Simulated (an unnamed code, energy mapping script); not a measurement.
# GdPd3: J from the energies of magnetic orders

How strongly do the moments of GdPd3 couple under PBEsol? The plan is to run several orders and fit a Heisenberg model.

Calculated with the unnamed code; PBEsol; plane waves, collinear spin, no spin–orbit coupling.

The database entry behind the starting cell differs from later determinations by our own check (about 0.3 % short), so it need not match the best structure at ambient conditions.

### 1. The structure

Symmetry: Pm-3m, No. 221, cubic system. Conventional cell: a = 4.080 Å, b = 4.080 Å, c = 4.080 Å, α = 90.00°, β = 90.00°, γ = 90.00°. Nearest to Gd lie 12 Pd at 2.88 Å. Pd has 4 Gd at 2.88 Å and 8 Pd at 2.88 Å nearest. Farther neighbours are not listed.

A plain semilocal functional is the cheapest rung. It tends to spread open shells too far.

### 2. Run 1 (parallel; cell A, 8 atoms)

Each cell gets its own parallel run on the same mesh, so that most of the mesh error cancels in the differences.

input.yaml

```yaml
crystal:
  lattice:
    - [-4.08, 0.0, -4.08]
    - [0.0, -4.08, -4.08]
    - [-4.08, -4.08, 0.0]
  atoms:
    - { symbol: Gd, position: [0.5, 0.5, 0.5], spin: 7.0 }
    - { symbol: Gd, position: [0.0, 0.0, 0.0], spin: 7.0 }
    - { symbol: Pd, position: [0.5, 0.0, 0.5] }
    - { symbol: Pd, position: [0.0, 0.5, 0.0] }
    - { symbol: Pd, position: [0.0, 0.5, 0.5] }
    - { symbol: Pd, position: [0.5, 0.0, 0.0] }
    - { symbol: Pd, position: [0.5, 0.5, 0.0] }
    - { symbol: Pd, position: [0.0, 0.0, 0.5] }
magnetization:
  spin_polarized: true
kpoints:
  mp_grid: { grid: [9, 9, 9] }
hamiltonian:
  xc: pbesol
scf:
  occupations: { method: fermi_dirac, width: 0.1 }
output:
  eigenvalues: true
```

Run with:

```console
$ dft run input.yaml --threads 8 --pin off --max-ram 61440MiB --backend cuda --events-out ev --progress --plain --runs-dir out --max-vram 78GiB
```

Numbers of over 12 decimals in the logs are rounded to 6 here.

What it wrote:

```text
Engine: dft, aarch64-unknown-linux-gnu
Pseudopotentials: kind: paw
Pseudopotential: Gd, paw, valence charge 18, recommended cutoff 420 eV (normal), Gd.paw
Pseudopotential: Pd, paw, valence charge 18, recommended cutoff 420 eV (normal), Pd.paw
Functional definition: PBEsol
  exchange = pbesol_x
  correlation = pbesol_c
device memory: the entry about to start is reckoned to put 14.3 GiB on a device that reports 164.0 GiB free (of which the cap on the GPU budget leaves the run 78.0 GiB)
GPU FFT provider: cuFFT
GPU libraries: cuBLAS 13.8.1, cuFFT 12.4.0, cuSOLVER 12.3.2
GPU matrix products: emulated (plane waves: as basis.precision tells), large ones in fixed point in workspaces of 1.00 GiB
Crystal: 8 atoms, lattice volume = 135.835 Å³
Basis set: ecut = 420 eV, 2685 PW (Γ)
Bands: 95, of which v1, the nominal top of the filled ones, is band 72 counted from 1 (71 counted from 0)
Symmetry: 96 space group operations
Space group: Pm-3m (ITA 221), of the structure as read, at distance tolerance 5.1e-5 Å
Magnetic group: BNS 221.92 (UNI 1594), of the structure as read, at distance tolerance 5.1e-5 Å
k-points: 35 of 729
Non-local potential: Gd, projectors of the file, l = 0: 3, l = 1: 2, l = 2: 2, l = 3: 3
Non-local potential: Pd, projectors of the file, l = 0: 2, l = 1: 2, l = 2: 2, l = 3: 1
PAW form: soft (Blöchl's): semilocal exchange-correlation on the pseudo side does not see the compensation charge
PAW frozen core: Gd, regenerated for the run's functional, and the local potential with it (the file was generated under x = pbe(κ = 0.804, μ = 0.219515), c = pbe(β = 0.066725))
PAW frozen core: Pd, regenerated for the run's functional, and the local potential with it (the file was generated under x = pbe(κ = 0.804, μ = 0.219515), c = pbe(β = 0.066725))
PAW one-centre angular grid: Gd, 590 points (default); XC on 64 Gauss nodes
PAW one-centre angular grid: Pd, 590 points (default); XC on 64 Gauss nodes
Initial density: superposition of atomic densities (chi_scale 0.1, normalization cell, long waves kept (reshape's long-wave potential 0.00 eV rms))
Starting moments: Σ|m| = 14 μB on 2 of 8 sites
Initial wavefunctions: pseudopotential atomic-orbital guess
GPU buffer pool allocated for 64000 grid points (all kernels)
GPU transforms: local potential and band sums: pruned to the plane-wave sphere, on 40×40×40
Functional: x = pbesol(κ = 0.804, μ = 0.123457), c = pbesol(β = 0.046)
SCF iter   1: F=—  HF=-59940.039688 eV  |F-HF|=—  |Δ(HF+E_count)|=         —  Δρ=1.79e-1 (↑1.79e-1 ↓1.78e-1)  dr2=2.90e2  dr2_m=3.70e-2  M=14.074 μB ∫|m|=14.254 μB  β_m=0.30  ethr=3.10e-3  ⟨swp⟩=5.3  Hψ=23145  notcnv=0  defer=12
Mixer restart at iter 1: flushing history
preconditioner: auto → Kerker (q_TF=auto, 2.755 Å⁻¹)  [metal: Δε(μ)=0.011 eV  Ē_g=8.358 eV  σ=0.100 eV  W_gap=0.03  n_scr=58 (ndim 8)  ℏωp=30.6 eV  f_vac=0.000  D(μ)=8.36/eV (n_scr^D=64)]
spin=Collinear: Kerker preconditioning applied to the charge; magnetization (m = ρ↑ − ρ↓) channel mixes plain (no charge-response kernel on spin).
SCF iter   2: F=—  HF=-59905.553787 eV  |F-HF|=—  |Δ(HF+E_count)|=    3.45e1  Δρ=5.10e-2 (↑4.74e-2 ↓5.10e-2)  dr2=2.22e1  dr2_m=6.07e-2  M=13.992 μB ∫|m|=13.992 μB  β_m=0.35  ethr=3.10e-3  ⟨swp⟩=4.0  Hψ=15710  notcnv=0  defer=75
SCF iter   3: F=—  HF=-59902.098772 eV  |F-HF|=—  |Δ(HF+E_count)|=    3.46e0  Δρ=2.05e-2 (↑1.90e-2 ↓2.05e-2)  dr2=1.79e0  dr2_m=9.51e-2  M=14.032 μB ∫|m|=14.032 μB  β_m=0.44  ethr=3.10e-3  ⟨swp⟩=2.1  Hψ=11808  notcnv=0  defer=226
SCF iter   4: F=—  HF=-59902.124319 eV  |F-HF|=—  |Δ(HF+E_count)|=   2.55e-2  Δρ=1.37e-2 (↑9.54e-3 ↓1.37e-2)  dr2=3.56e-1  dr2_m=6.21e-2  M=14.076 μB ∫|m|=14.076 μB  β_m=0.66  ethr=1.24e-3  ⟨swp⟩=2.0  Hψ=8209  notcnv=0  defer=321
SCF iter   5: F=—  HF=-59902.619430 eV  |F-HF|=—  |Δ(HF+E_count)|=   4.95e-1  Δρ=7.83e-3 (↑1.96e-3 ↓7.83e-3)  dr2=1.35e-1  dr2_m=1.77e-2  M=14.129 μB ∫|m|=14.131 μB  β_m=0.83  ethr=2.47e-4  ⟨swp⟩=2.1  Hψ=12638  notcnv=0  defer=333
SCF iter   6: F=—  HF=-59902.680924 eV  |F-HF|=—  |Δ(HF+E_count)|=   6.15e-2  Δρ=1.31e-3 (↑1.11e-3 ↓1.31e-3)  dr2=1.07e-2  dr2_m=9.40e-5  M=14.138 μB ∫|m|=14.156 μB  β_m=0.83  ethr=9.38e-5  ⟨swp⟩=2.0  Hψ=11373  notcnv=0  defer=339
SCF iter   7: F=—  HF=-59902.680543 eV  |F-HF|=—  |Δ(HF+E_count)|=   3.81e-4  Δρ=5.71e-4 (↑4.39e-4 ↓5.71e-4)  dr2=2.82e-3  dr2_m=2.99e-5  M=14.138 μB ∫|m|=14.154 μB  β_m=0.91  ethr=7.46e-6  ⟨swp⟩=2.0  Hψ=8321  notcnv=0  defer=339
SCF iter   8: F=—  HF=-59902.679912 eV  |F-HF|=—  |Δ(HF+E_count)|=   6.32e-4  Δρ=2.32e-4 (↑2.32e-4 ↓1.93e-4)  dr2=3.95e-4  dr2_m=5.24e-6  M=14.137 μB ∫|m|=14.152 μB  β_m=0.96  ethr=1.96e-6  ⟨swp⟩=2.0  Hψ=8904  notcnv=0  defer=339
SCF iter   9: F=—  HF=-59902.679797 eV  |F-HF|=—  |Δ(HF+E_count)|=   1.15e-4  Δρ=5.30e-5 (↑5.30e-5 ↓5.28e-5)  dr2=2.98e-5  dr2_m=5.91e-8  M=14.137 μB ∫|m|=14.152 μB  β_m=0.98  ethr=2.74e-7  ⟨swp⟩=2.1  Hψ=9233  notcnv=0  defer=339
SCF iter  10: F=—  HF=-59902.679790 eV  |F-HF|=—  |Δ(HF+E_count)|=   6.85e-6  Δρ=5.03e-6 (↑5.03e-6 ↓4.39e-6)  dr2=7.01e-8  dr2_m=8.49e-9  M=14.137 μB ∫|m|=14.152 μB  β_m=0.99  ethr=2.07e-8  ⟨swp⟩=2.0  Hψ=10428  notcnv=0  defer=339
SCF iter  11: F=-59902.679790 eV  HF=-59902.679790 eV  |F-HF|=3.68e-8  |Δ(HF+E_count)|=   7.21e-8  Δρ=5.39e-6 (↑1.06e-6 ↓5.39e-6)  dr2=5.60e-8  dr2_m=9.08e-9  M=14.137 μB ∫|m|=14.152 μB  ethr=4.87e-11  ⟨swp⟩=9.2  Hψ=26183  notcnv=0
SCF 1 converged in 11 iterations: F = -59902.679790 eV  dr2 = 5.60e-8
  greatest PAW one-centre occupation: 0.999 electrons in one spin orbital (limit 2), on the Gd atom at site 1 (counted from 0), in its partial waves of l = 0
SCF converged after 11 iterations
Magnetization: 14.1369 μB (79.0685 up, 64.9315 down)
Absolute magnetization: 14.1576 μB (∫|ρ↑−ρ↓|, with the PAW one-centre terms)
Spin contamination: 0.1427 ħ² per cell (⟨S²⟩ above its minimum at these occupations)
Per-site moments (μB) at R_I (Å): [(6.927351, 1.190061), (6.927351, 1.190061), (0.00984966, 1.190061), (0.00984966, 1.190061), (0.00984966, 1.190061), (0.00984966, 1.190061), (0.00984966, 1.190061), (0.00984966, 1.190061)]
Free energy (F): -59902.679790 eV
Harris-Foulkes:  -59902.679790 eV  (|F-HF|=3.68e-8)
Internal energy: -59902.561851 eV  (E = F + TS)
E sigma→0 (E₀):  -59902.620821 eV
Entropy (-TS):   -0.117939 eV (-14.742 meV/atom)
Fermi energy:    18.686070 eV
--- Per-component energies (eV) ---
  E_band       = -733.781401
  E_kinetic    = 3906.838588
  E_local      = -14353.941841  (includes V_loc(G=0)·N_el)
  E_nonlocal   = 1899.653220
  E_hartree    = 5896.204888
  E_xc         = -1475.861624
  E_vxc        = -1780.428240  (∫ρ·V_xc dr)
  E_paw        = -34807.411465  (= ΣΔE_a)
  E_vpaw       = -2198.316319  (= ΣTr[D̂ρ^β])
  E_aug_tail   = 0.001106  (compensation charges beyond the density's cutoff)
  E_ewald      = -20971.182209
  E_core_change = 3.137486  (= ΣΔE_core)
  E_smearing   = -0.117939  (= −TS)
  E_closure    = 0.000000  (closes the sum)
  Σ components = -59902.679790   (vs F -59902.679790, Δ=0.00e0)
--- Band table (eV; the first three rows and the last of 70) ---
  k-point 0 ↑: bands = [... 68 lower, 17.6440, 17.6440, 18.1599, 18.2886, 18.2886, 18.2886, 18.6127, 18.6127, ... 19 higher]
  k-point 1 ↑: bands = [... 68 lower, 17.6241, 17.6241, 18.0986, 18.1005, 18.1005, 18.2933, 18.4509, 18.4509, ... 19 higher]
  k-point 2 ↑: bands = [... 68 lower, 17.5703, 17.5703, 17.6367, 17.6367, 17.8900, 18.0090, 18.0090, 18.0641, ... 19 higher]
  k-point 34 ↓: bands = [... 68 lower, 20.3521, 20.3603, 20.4020, 20.4099, 20.4165, 20.4202, 20.4221, 20.4321, ... 19 higher]
```

Wall time 3.8 s (1 × NVIDIA GB200 with 8 threads of Arm Neoverse V2, shared host); peak memory 1.2 GiB.

Spin moment in the sphere by atom:

```
atom  spin moment in the sphere (μB)
 Gd1                            6.93
 Gd2                            6.93
 Pd3                            0.01
 Pd4                            0.01
 Pd5                            0.01
 Pd6                            0.01
 Pd7                            0.01
 Pd8                            0.01
```

The run ends ferromagnetic.

### 3. Order 2: compensated +−, cell A of 8 atoms

This order reverses 6 of the 6 neighbours at 4.08 Å, 0 of the 12 neighbours at 5.77 Å and 8 of the 8 neighbours at 7.07 Å, counted for an average magnetic atom.

Changes to input.yaml since step 2:

```diff
@@ -7,3 +7,3 @@
     - { symbol: Gd, position: [0.5, 0.5, 0.5], spin: 7.0 }
-    - { symbol: Gd, position: [0.0, 0.0, 0.0], spin: 7.0 }
+    - { symbol: Gd, position: [0.0, 0.0, 0.0], spin: -7.0 }
     - { symbol: Pd, position: [0.5, 0.0, 0.5] }
```

What it wrote:

```text
[...]
Crystal: 8 atoms, lattice volume = 135.835 Å³
Basis set: ecut = 420 eV, 2685 PW (Γ)
Bands: 95, of which v1, the nominal top of the filled ones, is band 72 counted from 1 (71 counted from 0)
Symmetry: 48 space group operations
[...]
k-points: 35 of 729
[...]
Starting moments: Σ|m| = 14 μB on 2 of 8 sites
Starting magnetic order: antiferromagnet; a translation exchanges its spin sublattices: spin-degenerate at every k-point
[...]
the translation (0.5, 0.5, 0.5) carries every atom to within crystal.symmetry.tolerance of an atom of its element with the starting moment reversed, but both spin channels are solved: the dense algebra is the device's
SCF iter   1: F=—  HF=-59940.013013 eV  |F-HF|=—  |Δ(HF+E_count)|=         —  Δρ=1.78e-1 (↑1.78e-1 ↓1.78e-1)  dr2=2.87e2  dr2_m=2.71e-2  M=0.000 μB ∫|m|=14.106 μB  β_m=0.30  ethr=3.10e-3  ⟨swp⟩=5.2  Hψ=23129  notcnv=0  defer=125
[...]
SCF iter   6: F=—  HF=-59902.686887 eV  |F-HF|=—  |Δ(HF+E_count)|=   6.33e-2  Δρ=1.20e-3 (↑1.20e-3 ↓1.20e-3)  dr2=1.07e-2  dr2_m=4.50e-5  M=-0.000 μB ∫|m|=14.152 μB  β_m=0.82  ethr=9.49e-5  ⟨swp⟩=2.0  Hψ=11272  notcnv=0  defer=372
[...]
SCF iter  11: F=—  HF=-59902.686218 eV  |F-HF|=—  |Δ(HF+E_count)|=   6.48e-9  Δρ=6.78e-6 (↑5.57e-6 ↓6.78e-6)  dr2=1.52e-7  dr2_m=7.85e-9  M=0.000 μB ∫|m|=14.141 μB  β_m=0.69  ethr=1.67e-10  ⟨swp⟩=2.1  Hψ=11581  notcnv=0  defer=362
[...]
SCF iter  13: F=-59902.686218 eV  HF=-59902.686218 eV  |F-HF|=5.17e-9  |Δ(HF+E_count)|=   2.86e-8  Δρ=7.88e-7 (↑6.07e-7 ↓7.88e-7)  dr2=2.57e-9  dr2_m=4.08e-11  M=-0.000 μB ∫|m|=14.141 μB  ethr=3.84e-11  ⟨swp⟩=4.0  Hψ=14709  notcnv=0
SCF 1 converged in 13 iterations: F = -59902.686218 eV  dr2 = 2.57e-9
[...]
SCF converged after 13 iterations
Magnetization: -0.0000 μB (72.0000 up, 72.0000 down)
Absolute magnetization: 14.1492 μB (∫|ρ↑−ρ↓|, with the PAW one-centre terms)
[...]
Per-site moments (μB) at R_I (Å): [(6.930074, 1.190061), (-6.930078, 1.190061), (7.583722132741207e-7, 1.190061), (7.583722160281026e-7, 1.190061), (7.583722134619523e-7, 1.190061), (7.583722156110396e-7, 1.190061), (7.583722135611242e-7, 1.190061), (7.583722152640084e-7, 1.190061)]
Free energy (F): -59902.686218 eV
[...]
Internal energy: -59902.566234 eV  (E = F + TS)
E sigma→0 (E₀):  -59902.626226 eV
Entropy (-TS):   -0.119984 eV (-14.998 meV/atom)
Fermi energy:    18.680889 eV
[...]
--- Band table (eV; the first three rows and the last of 70) ---
[...]
```

Elapsed: 4.2 s, on 1 × NVIDIA GB200 with 8 threads; peak memory 1.1 GiB; 19 s of CPU time.

Spin moment in the sphere by atom:

```
atom  spin moment in the sphere (μB)
 Gd1                            6.93
 Gd2                           -6.93
 Pd3                            0.00
 Pd4                            0.00
 Pd5                            0.00
 Pd6                            0.00
 Pd7                            0.00
 Pd8                            0.00
```

The run ends antiferromagnetic, 2.70 meV a magnetic atom below the parallel order of its cell (energies taken at zero occupation width, not the printed F).

### 4. Order 3: parallel, cell B of 8 atoms

The parallel order again, as the reference for this cell.

This run holds the same structure in another cell (a 5.770 → 4.080 Å, α 60.0 → 90.0°, β 60.0 → 90.0°, γ 60.0 → 90.0°).

input.yaml, the sections that differ from step 3:

```yaml
crystal:
  lattice:
    - [-4.08, 0.0, 0.0]
    - [0.0, 4.08, 4.08]
    - [0.0, 4.08, -4.08]
  atoms:
    - { symbol: Gd, position: [0.0, 0.0, 0.0], spin: 7.0 }
    - { symbol: Gd, position: [0.0, 0.5, 0.5], spin: 7.0 }
    - { symbol: Pd, position: [0.0, 0.5, 0.0] }
    - { symbol: Pd, position: [0.0, 0.0, 0.5] }
    - { symbol: Pd, position: [0.5, 0.25, 0.75] }
    - { symbol: Pd, position: [0.5, 0.75, 0.25] }
    - { symbol: Pd, position: [0.5, 0.25, 0.25] }
    - { symbol: Pd, position: [0.5, 0.75, 0.75] }
kpoints:
  mp_grid: { grid: [11, 8, 8] }
# magnetization, hamiltonian, scf, output: as in step 3
```

What it wrote:

```text
[...]
GPU FFT provider: cuFFT
GPU libraries: cuBLAS 13.8.1, cuFFT 12.4.0, cuSOLVER 12.3.2
[...]
Crystal: 8 atoms, lattice volume = 135.835 Å³
Basis set: ecut = 420 eV, 2665 PW (Γ)
Bands: 95, of which v1, the nominal top of the filled ones, is band 72 counted from 1 (71 counted from 0)
Symmetry: 32 space group operations
[...]
k-points: 90 of 704
[...]
k-point 0 ↑: bands = [... 68 lower, 16.9418, 16.9418, 17.2759, 17.3313, 17.6447, 17.6464, 17.7063, 18.1608, ... 19 higher]
  k-point 1 ↑: bands = [... 68 lower, 16.7995, 16.9636, 17.2354, 17.4279, 17.6135, 17.6436, 17.8740, 18.1095, ... 19 higher]
  k-point 2 ↑: bands = [... 68 lower, 17.0273, 17.0356, 17.1145, 17.5255, 17.6354, 17.6544, 17.8824, 18.1223, ... 19 higher]
  k-point 89 ↓: bands = [... 68 lower, 20.2825, 20.2825, 20.4058, 20.4058, 20.4060, 20.4060, 20.4230, 20.4230, ... 19 higher]
[key lines of the parts left out:]
SCF converged after 12 iterations
Magnetization: 14.1192 μB (79.0596 up, 64.9404 down)
Free energy (F): -59902.682928 eV
Fermi energy:    18.690013 eV
```

The job ended after 5.1 s (1 × NVIDIA GB200 with 8 threads; peak memory 1.3 GiB; 23 s of CPU time).

The run ends ferromagnetic. For each magnetic atom its energy differs from the parallel run of the first cell by -3.19 meV, an error that one common reference would have brought in.

### 5. Compensated +− start in cell B (8 atoms)

This order reverses 4 of the 6 neighbours at 4.08 Å, 8 of the 12 neighbours at 5.77 Å and 0 of the 8 neighbours at 7.07 Å, counted for an average magnetic atom.

Changes to input.yaml since step 4:

```diff
@@ -7,3 +7,3 @@
     - { symbol: Gd, position: [0.0, 0.0, 0.0], spin: 7.0 }
-    - { symbol: Gd, position: [0.0, 0.5, 0.5], spin: 7.0 }
+    - { symbol: Gd, position: [0.0, 0.5, 0.5], spin: -7.0 }
     - { symbol: Pd, position: [0.0, 0.5, 0.0] }
```

What it wrote:

```text
[...]
Crystal: 8 atoms, lattice volume = 135.835 Å³
Basis set: ecut = 420 eV, 2665 PW (Γ)
Bands: 95, of which v1, the nominal top of the filled ones, is band 72 counted from 1 (71 counted from 0)
Symmetry: 16 space group operations
[...]
k-points: 90 of 704
[...]
Starting moments: Σ|m| = 14 μB on 2 of 8 sites
[...]
Free energy (F): -59902.687117 eV
[...]
Internal energy: -59902.575373 eV  (E = F + TS)
E sigma→0 (E₀):  -59902.631245 eV
Entropy (-TS):   -0.111744 eV (-13.968 meV/atom)
Fermi energy:    18.686441 eV
[...]
--- Band table (eV; the first three rows and the last of 180) ---
[...]
[key lines of the parts left out:]
SCF converged after 13 iterations
Magnetization: 0.0000 μB (72.0000 up, 72.0000 down)
```

The job ended after 5.2 s (1 × NVIDIA GB200 with 8 threads; peak memory 1.3 GiB).

The run ends antiferromagnetic, 2.02 meV a magnetic atom below the parallel order of its cell (energies taken at zero occupation width, not the printed F).

### 6. Run 5 (parallel; cell C, 8 atoms)

A new cell needs its own zero of energy.

This run holds the same structure in another cell (b 5.770 → 4.080 Å, c 5.770 → 8.160 Å).

input.yaml, the sections that differ from step 5:

```yaml
crystal:
  lattice:
    - [4.08, 0.0, 0.0]
    - [0.0, 4.08, 0.0]
    - [0.0, 0.0, 8.16]
  atoms:
    - { symbol: Gd, position: [0.0, 0.0, 0.0], spin: 7.0 }
    - { symbol: Gd, position: [0.0, 0.0, 0.5], spin: 7.0 }
    - { symbol: Pd, position: [0.0, 0.5, 0.25] }
    - { symbol: Pd, position: [0.0, 0.5, 0.75] }
    - { symbol: Pd, position: [0.5, 0.0, 0.25] }
    - { symbol: Pd, position: [0.5, 0.0, 0.75] }
    - { symbol: Pd, position: [0.5, 0.5, 0.0] }
    - { symbol: Pd, position: [0.5, 0.5, 0.5] }
kpoints:
  mp_grid: { grid: [11, 11, 6] }
# magnetization, hamiltonian, scf, output: as in step 5
```

What it wrote:

```text
[...]
Crystal: 8 atoms, lattice volume = 135.835 Å³
Basis set: ecut = 420 eV, 2699 PW (Γ)
Bands: 95, of which v1, the nominal top of the filled ones, is band 72 counted from 1 (71 counted from 0)
Symmetry: 32 space group operations
[...]
k-points: 84 of 726
[...]
Starting moments: Σ|m| = 14 μB on 2 of 8 sites
[...]
Free energy (F): -59902.683758 eV
[...]
Internal energy: -59902.568315 eV  (E = F + TS)
E sigma→0 (E₀):  -59902.626036 eV
Entropy (-TS):   -0.115444 eV (-14.430 meV/atom)
Fermi energy:    18.678179 eV
[...]
--- Band table (eV; the first three rows and the last of 168) ---
[...]
[key lines of the parts left out:]
SCF converged after 13 iterations
Magnetization: 14.1299 μB (79.0650 up, 64.9350 down)
```

The job ended after 4.8 s (1 × NVIDIA GB200 with 8 threads; peak memory 1.2 GiB).

The run ends ferromagnetic. For each magnetic atom its energy differs from the parallel run of the first cell by -2.61 meV, an error that one common reference would have brought in.

### 7. Compensated +− start in cell C (8 atoms)

This order reverses 2 of the 6 neighbours at 4.08 Å, 8 of the 12 neighbours at 5.77 Å and 8 of the 8 neighbours at 7.07 Å, counted for an average magnetic atom.

Changes to input.yaml since step 6:

```diff
@@ -7,3 +7,3 @@
     - { symbol: Gd, position: [0.0, 0.0, 0.0], spin: 7.0 }
-    - { symbol: Gd, position: [0.0, 0.0, 0.5], spin: 7.0 }
+    - { symbol: Gd, position: [0.0, 0.0, 0.5], spin: -7.0 }
     - { symbol: Pd, position: [0.0, 0.5, 0.25] }
```

What it wrote:

```text
[...]
Crystal: 8 atoms, lattice volume = 135.835 Å³
Basis set: ecut = 420 eV, 2699 PW (Γ)
Bands: 95, of which v1, the nominal top of the filled ones, is band 72 counted from 1 (71 counted from 0)
Symmetry: 16 space group operations
[...]
k-points: 84 of 726
[...]
Starting moments: Σ|m| = 14 μB on 2 of 8 sites
[...]
Free energy (F): -59902.684353 eV
[...]
Internal energy: -59902.567740 eV  (E = F + TS)
E sigma→0 (E₀):  -59902.626046 eV
Entropy (-TS):   -0.116613 eV (-14.577 meV/atom)
Fermi energy:    18.673658 eV
[...]
--- Band table (eV; the first three rows and the last of 168) ---
[...]
[key lines of the parts left out:]
SCF converged after 12 iterations
Magnetization: -0.0000 μB (72.0000 up, 72.0000 down)
```

Run time: 4.6 s. Hardware: 1 × NVIDIA GB200 with 8 threads; peak memory 1.2 GiB.

The run ends antiferromagnetic, 0.00 meV a magnetic atom below the parallel order of its cell (energies taken at zero occupation width, not the printed F).

(Continued in part 2 of 2.)

[Logs and program files are shortened in this print: banners, set-up blocks, solver, clock and traceback lines can be left out without a mark of their own.]

[Logs are printed without paths, hosts, clocks, repeated set-up lines and the standing remarks that a program may print on its own settings, such as how far it seeks lower states.]

[Hosts, paths, dates, database ids (printed as entryN), source tags and the programs' standing remarks are cut or masked in the printed files.]

[Where a cell is said to come from a database of computed structures, the database is the Materials Project.]
